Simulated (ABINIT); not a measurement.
# Beyond one shot: KBr (Fm-3m)

How far does self-consistency move the gap of KBr (Fm-3m)?

Program: ABINIT 10.8.3. Level of theory: LDA and many-body steps on it, plane waves. Results are calculated unless marked as measured.

### Step 1. Starting point

It takes space group Fm-3m (No. 225, cubic). The conventional cell has a = 6.600 Å, b = 6.600 Å, c = 6.600 Å, α = 90.00°, β = 90.00°, γ = 90.00°. Nearest to K lie 6 Br at 3.30 Å. Nearest to Br lie 6 K at 3.30 Å. Farther neighbours and most contacts between anions are not listed.

The cell and positions come from the Crystallography Open Database and are kept as given unless a step says otherwise.

### Step 2. Empty states on the mesh, 4×4×4 mesh, 68 bands

This step: ABINIT 10.8.3; DFT, LDA, plane waves, norm-conserving pseudopotentials.

The sums over transitions need many empty states on a uniform mesh; this step solves for them.

The input, run.abi:

```
acell 3*1.0 Angstrom
rprim 
  0.000000000000 3.300000000000 3.300000000000
  3.300000000000 0.000000000000 3.300000000000
  3.300000000000 3.300000000000 0.000000000000
ntypat 2
znucl 19 35
natom 2
typat 1 2
xred 
  0.000000000000 0.000000000000 0.000000000000
  0.500000000000 0.500000000000 0.500000000000
pp_dirpath "pseudos"
pseudos "K.upf, Br.upf"
ecut 32
ngkpt 4 4 4
nshiftk 1
shiftk 0 0 0
kptopt 1
chksymbreak 0
iscf -2
irdden 1
istwfk *1
nband 68
nbdbuf 6
tolwfr 1e-09
nstep 60
prtvol 0
indata_prefix "in"
outdata_prefix "out"
tmpdata_prefix "tmp"
```

Run with:

```
$ OMP_NUM_THREADS=1 mpirun -n 4 abinit run.abi > log
```

Numbers of over 12 decimals in the logs are rounded to 6 here.

Log:

```text
.Version 10.8.3 of ABINIT. v10.8.2 released Aug 2026.

 Symmetries : space group Fm -3 m (#225); Bravais cF (face-center cubic)
[... echo of the input left out ...]
== DATASET  1 ==================================================================
-   mpi_nproc: 4, omp_nthreads: 1 (-1 if OMP is not activated)

--- !DatasetInfo
iteration_state: {dtset: 1, }
dimensions: {natom: 2, nkpt: 8, mband: 68, nsppol: 1, nspinor: 1, nspden: 1, mpw: 4279, }
cutoff_energies: {ecut:  32.0, pawecutdg:  -1.0, }
[...]
1.30672    1.30875    1.31426    1.31426    1.31426    1.32544    1.32544    1.38506
   1.38506    1.38506    1.40422    1.40422    1.43731    1.57216    1.57216    1.57216
   1.63512    1.63512    1.63512    1.84904
 prteigrs : prtvol=0 or 1, do not print more k-points.

== END DATASET(S) ==============================================================
================================================================================

 -outvars: echo values of variables after computation  --------
            nband          68
             nkpt           8
          spgroup         225
 [... the other variables as echoed above ...]

 Calculation completed.
```

Elapsed: 13 s, on 4 MPI ranks of Arm Neoverse V2, shared host; peak memory 0.31 GiB; 54 s of CPU time.

Numbers from this step:

| Quantity | Value |
| --- | --- |
| gap | 4.032 eV |
| k of the valence top | 0, 0, 0 |
| k of the conduction bottom | 0, 0, 0 |
| least direct gap | 4.032 eV |
| k points computed | 8 |
| lowest point of the top converged band, above the valence top | 42.98 eV |

On this mesh the gap is 4.032 eV.

The density comes from a self-consistent run that is not shown.

### Step 3. Screening, 4×4×4 mesh, 62 bands, screening to 108.8 eV

The RPA dielectric matrix is built and inverted for each q.

This step: RPA screening on LDA, plane waves, norm-conserving pseudopotentials.

Edit run.abi of step 2 so:

```diff
@@ -20,10 +20,11 @@
 chksymbreak 0
-iscf -2
-irdden 1
 istwfk *1
-nband 68
-nbdbuf 6
-tolwfr 1e-09
-nstep 60
-prtvol 0
+occopt 1
+irdwfk 1
+optdriver 3
+nband 62
+ecuteps 4
+inclvkb 2
+awtr 1
+symchi 1
 indata_prefix "in"
```

Log:

```text
.Version 10.8.3 of ABINIT. v10.8.2 released Aug 2026.

 Symmetries : space group Fm -3 m (#225); Bravais cF (face-center cubic)
[... echo of the input left out ...]
== DATASET  1 ==================================================================
-   mpi_nproc: 4, omp_nthreads: 1 (-1 if OMP is not activated)

--- !DatasetInfo
iteration_state: {dtset: 1, }
dimensions: {natom: 2, nkpt: 8, mband: 62, nsppol: 1, nspinor: 1, nspden: 1, mpw: 4279, }
cutoff_energies: {ecut:  32.0, pawecutdg:  -1.0, }
electrons: {nelect:   1.60000000E+01, charge:   0.00000000E+00, occopt:   1.00000000E+00, tsmear:   1.00000000E-02, }

 SCREENING: Calculation of the susceptibility and dielectric matrices

 Based on a program developped by R.W. Godby, V. Olevano, G. Onida, and L. Reining.
 Incorporated in ABINIT by V. Olevano, G.-M. Rignanese, and M. Torrent.
.Using double precision arithmetic ; gwpc =  8

[... cell and pseudopotentials left out ...]
--------------------------------------------------------------------------------

 ==== K-mesh for the wavefunctions ====
 Number of points in the irreducible wedge :     8
[... list of points left out ...]
 Together with 48 symmetry operations and time-reversal symmetry
 yields    64 points in the full Brillouin Zone.

 ==== Q-mesh for the screening function ====
 Number of points in the irreducible wedge :     8
[... list of points left out ...]
 Together with 48 symmetry operations and time-reversal symmetry
 yields    64 points in the full Brillouin Zone.

 setmesh: FFT mesh size selected  =    30x   30x   30
          total number of points  =        27000

 vcoul_init : cutoff-mode = AUXILIARY_FUNCTION
 q-points for optical limit:   1
     1)      0.000010    0.000020    0.000030

- screening: taking advantage of time-reversal symmetry
- Maximum band index for partially occupied states nbvw = 8
- Remaining bands to be divided among processors   nbcw = 54
- Number of bands treated by each node ~13

 Number of electrons calculated from density =   16.0000; Expected =   16.0000
 average of density, n =  0.032988
 r_s =    1.9343
 omega_plasma =   17.5199 [eV]

 calculating chi0 at frequencies [eV] :
  1    0.000000E+00    0.000000E+00
  2    0.000000E+00    1.751989E+01

--------------------------------------------------------------------------------
  q-point number  1        q = ( 0.000000, 0.000000, 0.000000) [r.l.u.]
--------------------------------------------------------------------------------
[... chi0 elements left out ...]
 For q-point:  0.000010 0.000020 0.000030
  dielectric constant =   2.4976
  dielectric constant without local fields =   2.9927

  Average fulfillment of the sum rule on Im[epsilon] for q-point    1 :     64.11  [%]
[... wings left out ...]
  q-point number  2        q = ( 0.250000, 0.000000, 0.000000) [r.l.u.]
--------------------------------------------------------------------------------
[... chi0 elements left out ...]
  Average fulfillment of the sum rule on Im[epsilon] for q-point    2 :     78.06  [%]

 [... 6 further q-points ...]
```

Elapsed: 10 s, on 4 MPI ranks; peak memory 0.7 GiB; 40 s of CPU time.

This step gave:

```yaml
eps_infinity_with_local_fields_on_this_mesh_along_the_program_s_q_direction: 2.498
the_same_without_local_fields: 2.993
plasma_frequency: 17.52 eV
plane_waves_in_the_screening_matrix: 169
```

Local fields lower ε∞ by 17 %.

### Step 4. G0W0

The self-energy is evaluated for the states that the input lists, and the levels follow from it, in one-shot runs by the linearised quasiparticle equation.

This step: G0W0 on LDA, plane waves, norm-conserving pseudopotentials.

Edit run.abi of step 3 so:

```diff
@@ -23,8 +23,15 @@
 irdwfk 1
-optdriver 3
+optdriver 4
 nband 62
+gwcalctyp 0
+ecutsigx 32
+symsigma 1
+nkptgw 1
+kptgw 
+  0.0000000000 0.0000000000 0.0000000000
+bdgw 
+  6 12
 ecuteps 4
-inclvkb 2
-awtr 1
-symchi 1
+irdscr 1
+ppmodel 1
 indata_prefix "in"
```

Log:

```text
.Version 10.8.3 of ABINIT. v10.8.2 released Aug 2026.

 Symmetries : space group Fm -3 m (#225); Bravais cF (face-center cubic)
[... echo of the input left out ...]
== DATASET  1 ==================================================================
-   mpi_nproc: 4, omp_nthreads: 1 (-1 if OMP is not activated)

--- !DatasetInfo
iteration_state: {dtset: 1, }
dimensions: {natom: 2, nkpt: 8, mband: 62, nsppol: 1, nspinor: 1, nspden: 1, mpw: 4279, }
cutoff_energies: {ecut:  32.0, pawecutdg:  -1.0, }
electrons: {nelect:   1.60000000E+01, charge:   0.00000000E+00, occopt:   1.00000000E+00, tsmear:   1.00000000E-02, }

 SIGMA: Calculation of the GW corrections

 Based on a program developped by R.W. Godby, V. Olevano, G. Onida, and L. Reining.
 Incorporated in ABINIT by V. Olevano, G.-M. Rignanese, and M. Torrent.
.Using double precision arithmetic ; gwpc =  8

[... cell and pseudopotentials left out ...]
--------------------------------------------------------------------------------

 ==== K-mesh for the wavefunctions ====
 Number of points in the irreducible wedge :     8
[... list of points left out ...]
 Together with 48 symmetry operations and time-reversal symmetry
 yields    64 points in the full Brillouin Zone.

 ==== Q-mesh for screening function ====
 Number of points in the irreducible wedge :     8
[... list of points left out ...]
 Together with 48 symmetry operations and time-reversal symmetry
 yields    64 points in the full Brillouin Zone.

 vcoul_init : cutoff-mode = AUXILIARY_FUNCTION
 q-points for optical limit:   1
     1)      0.000010    0.000020    0.000030
 setmesh: FFT mesh size selected  =    45x   45x   45
          total number of points  =        91125

 Number of electrons calculated from density =   16.0000; Expected =   16.0000
 average of density, n =  0.032988
 r_s =    1.9343
 omega_plasma =   17.5199 [eV]

 === KS Band Gaps ===
  >>>> For spin  1
   Minimum direct gap =   4.0319 [eV], located at k-point      :   0.0000  0.0000  0.0000
   Fundamental gap    =   4.0319 [eV], Top of valence bands at :   0.0000  0.0000  0.0000
                                       Bottom of conduction at :   0.0000  0.0000  0.0000
 SIGMA fundamental parameters:
 PLASMON POLE MODEL  1
 number of plane-waves for SigmaX                 4279
 number of plane-waves for SigmaC and W            169
 number of plane-waves for wavefunctions          4279
 number of bands                                    62
 number of independent spin polarizations            1
 number of spinorial components                      1
 number of k-points in IBZ                           8
 number of q-points in IBZ                           8
 number of symmetry operations                      48
 number of k-points in BZ                           64
 number of q-points in BZ                           64
 number of frequencies for dSigma/dE                 9
 frequency step for dSigma/dE [eV]                0.25
 number of omega for Sigma on real axis              0
 max omega for Sigma on real axis  [eV]           0.00
 zcut for avoiding poles [eV]                     0.10

 EPSILON^-1 parameters (SCR file):
 dimension of the eps^-1 matrix on file            169
 dimension of the eps^-1 matrix used               169
 number of plane-waves for wavefunctions          4279
 number of bands                                    62
 number of q-points in IBZ                           8
 number of frequencies                               2
 number of real frequencies                          1
 number of imag frequencies                          1

 matrix elements of self-energy operator (all in [eV])

 Perturbative Calculation

--- !SelfEnergy_ee
iteration_state: {dtset: 1, }
kpoint     : [   0.000,    0.000,    0.000, ]
spin       : 1
KS_gap     :    4.032
QP_gap     :    6.686
Delta_QP_KS:    2.654
data: !SigmaeeData |
     Band     E0 <VxcDFT>   SigX SigC(E0)      Z dSigC/dE  Sig(E)    E-E0       E
        6  -0.201 -12.640 -16.505   2.056   0.813  -0.231 -14.110  -1.469  -1.671
        7  -0.201 -12.640 -16.505   2.056   0.813  -0.231 -14.110  -1.469  -1.671
        8  -0.201 -12.640 -16.505   2.056   0.813  -0.231 -14.110  -1.469  -1.671
        9   3.831  -7.272  -3.194  -2.703   0.862  -0.160  -6.087   1.185   5.016
       10   7.158  -8.721  -3.699  -2.834   0.857  -0.167  -6.846   1.875   9.033
       11   7.158  -8.721  -3.699  -2.834   0.857  -0.167  -6.846   1.875   9.033
       12   7.158  -8.721  -3.699  -2.834   0.857  -0.167  -6.846   1.875   9.033

== END DATASET(S) ==============================================================
================================================================================

 -outvars: echo values of variables after computation  --------
           etotal      0.0000000000E+00
            nband          62
             nkpt           8
          spgroup         225
 [... the other variables as echoed above ...]

 Calculation completed.
```

Run time: 3.5 s. Hardware: 4 MPI ranks; peak memory 0.66 GiB; 13 s of CPU time.

Numbers from this step:

```
G0W0 gap on the points computed              : 6.687 eV
starting gap on the mesh                     : 4.032 eV
k of the valence top                         : 0, 0, 0
k of the conduction bottom                   : 0, 0, 0
Z at the valence top                         : 0.813
Z at the conduction bottom                   : 0.862
least direct G0W0 gap on the computed points : 6.687 eV
```

The gap on the mesh goes from 4.03 eV to 6.69 eV, a correction of +2.66 eV.

### Step 5. QSGW, cycle 1

This step: QSGW on LDA, plane waves, norm-conserving pseudopotentials.

Edit run.abi of step 4 so:

```diff
@@ -25,10 +25,24 @@
 nband 62
-gwcalctyp 0
+gwcalctyp 28
 ecutsigx 32
-symsigma 1
-nkptgw 1
+symsigma 0
+nkptgw 8
 kptgw 
   0.0000000000 0.0000000000 0.0000000000
+  0.2500000000 0.0000000000 0.0000000000
+  0.5000000000 0.0000000000 0.0000000000
+  0.2500000000 0.2500000000 0.0000000000
+  0.5000000000 0.2500000000 0.0000000000
+  -0.2500000000 0.2500000000 0.0000000000
+  0.5000000000 0.5000000000 0.0000000000
+  -0.2500000000 0.5000000000 0.2500000000
 bdgw 
-  6 12
+  1 15
+  1 15
+  1 15
+  1 15
+  1 15
+  1 15
+  1 15
+  1 15
 ecuteps 4
@@ -36,2 +50,3 @@
 ppmodel 1
+rhoqpmix 0.3
 indata_prefix "in"
```

Log:

```text
.Version 10.8.3 of ABINIT. v10.8.2 released Aug 2026.

 Symmetries : space group Fm -3 m (#225); Bravais cF (face-center cubic)
[... echo of the input left out ...]
== DATASET  1 ==================================================================
-   mpi_nproc: 4, omp_nthreads: 1 (-1 if OMP is not activated)

--- !DatasetInfo
iteration_state: {dtset: 1, }
dimensions: {natom: 2, nkpt: 8, mband: 62, nsppol: 1, nspinor: 1, nspden: 1, mpw: 4279, }
cutoff_energies: {ecut:  32.0, pawecutdg:  -1.0, }
electrons: {nelect:   1.60000000E+01, charge:   0.00000000E+00, occopt:   1.00000000E+00, tsmear:   1.00000000E-02, }

 SIGMA: Calculation of the GW corrections

 Based on a program developped by R.W. Godby, V. Olevano, G. Onida, and L. Reining.
 Incorporated in ABINIT by V. Olevano, G.-M. Rignanese, and M. Torrent.
.Using double precision arithmetic ; gwpc =  8

[... cell and pseudopotentials left out ...]
--------------------------------------------------------------------------------

 ==== K-mesh for the wavefunctions ====
 Number of points in the irreducible wedge :     8
[... list of points left out ...]
 Together with 48 symmetry operations and time-reversal symmetry
 yields    64 points in the full Brillouin Zone.

 ==== Q-mesh for screening function ====
 Number of points in the irreducible wedge :     8
[... list of points left out ...]
 Together with 48 symmetry operations and time-reversal symmetry
 yields    64 points in the full Brillouin Zone.

 vcoul_init : cutoff-mode = AUXILIARY_FUNCTION
 q-points for optical limit:   1
     1)      0.000010    0.000020    0.000030
 setmesh: FFT mesh size selected  =    45x   45x   45
          total number of points  =        91125

 Number of electrons calculated from density =   16.0000; Expected =   16.0000
[...]
QP_gap     :    9.416
Delta_QP_KS:    3.550
data: !SigmaeeData |
     Band     E_DFT   <VxcDFT>   E(N-1)  <Hhartree>   SigX  SigC[E(N-1)]    Z     dSigC/dE  Sig[E(N)]  DeltaE  E(N)_pert E(N)_diago
[...]
--- !SelfEnergy_ee
iteration_state: {dtset: 1, }
kpoint     : [  -0.250,    0.500,    0.250, ]
spin       : 1
KS_gap     :    7.666
QP_gap     :   11.356
Delta_QP_KS:    3.689
data: !SigmaeeData |
     Band     E_DFT   <VxcDFT>   E(N-1)  <Hhartree>   SigX  SigC[E(N-1)]    Z     dSigC/dE  Sig[E(N)]  DeltaE  E(N)_pert E(N)_diago
[...]
14    10.375   -12.507    10.375    22.882    -5.622    -3.224     1.000     0.000    -8.847     3.661    14.036    14.036
       15    10.585   -12.887    10.585    23.472    -6.124    -3.232     1.000     0.000    -9.357     3.530    14.115    14.156

 New Fermi energy :        5.881219E-02 Ha ,    1.600361E+00 eV
 New Exchange energy :    -6.465422E+00 Ha ,   -1.759331E+02 eV

 === QP Band Gaps ===
  >>>> For spin  1
   Minimum direct gap =   7.2179 [eV], located at k-point      :   0.0000  0.0000  0.0000
   Fundamental gap    =   7.2179 [eV], Top of valence bands at :   0.0000  0.0000  0.0000
                                       Bottom of conduction at :   0.0000  0.0000  0.0000

 writing QP data on file : out_QPS

 Convergence of QP corrections
 >>>>> For spin  1 <<<<<
.  kptgw no:  1; Maximum DeltaE = (  -3.802  -0.003) for band index:  4
.  kptgw no:  2; Maximum DeltaE = (  -3.799  -0.006) for band index:  3
.  kptgw no:  3; Maximum DeltaE = (  -3.794  -0.012) for band index:  3
[...]
.  kptgw no:  7; Maximum DeltaE = (  -3.798  -0.004) for band index:  5
.  kptgw no:  8; Maximum DeltaE = (  -3.789  -0.013) for band index:  3

== END DATASET(S) ==============================================================
================================================================================

 -outvars: echo values of variables after computation  --------
           etotal      0.0000000000E+00
            nband          62
             nkpt           8
          spgroup         225
 [... the other variables as echoed above ...]

 Calculation completed.
```

Run time: 85 s. Hardware: 4 MPI ranks; peak memory 1.4 GiB.

Numbers from this step:

```yaml
quasiparticle_gap_on_the_mesh: 7.218 eV
gap_of_the_density_functional_on_the_mesh: 4.032 eV
k_of_the_valence_top: 0, 0, 0
k_of_the_conduction_bottom: 0, 0, 0
z_at_the_valence_top: 1
z_at_the_conduction_bottom: 1
least_direct_quasiparticle_gap_on_the_computed_points: 7.218 eV
```

Against G0W0 in ABINIT (4×4×4 mesh, 62 bands, screening to 108.8 eV, Godby-Needs plasmon pole), the gap moves by +0.531 eV.

[end of part 1 of 4]

[Paths, hosts, dates, memory and timing lines, banners, echoed tables and standing remarks are left out of the program output.]

[Logs are printed without paths, hosts, clocks, repeated set-up lines and the standing remarks that a program may print on its own settings, such as how far it seeks lower states.]

[Runs of the session that timed out or met a known fault of the program may be left out.]

[Hosts, paths, dates, database ids (printed as entryN), source tags and the programs' standing remarks are cut or masked in the printed files.]

[G0W0 gaps are taken among the corrected bands and points alone; a level outside them can change the order at an edge.]

[Where the unnamed code stands beside ABINIT at settings called matched, ABINIT's density can come from a denser mesh and the files from another edition; pairs whose starting gaps differed by over 0.03 eV were left out, so agreement reads better than it is.]
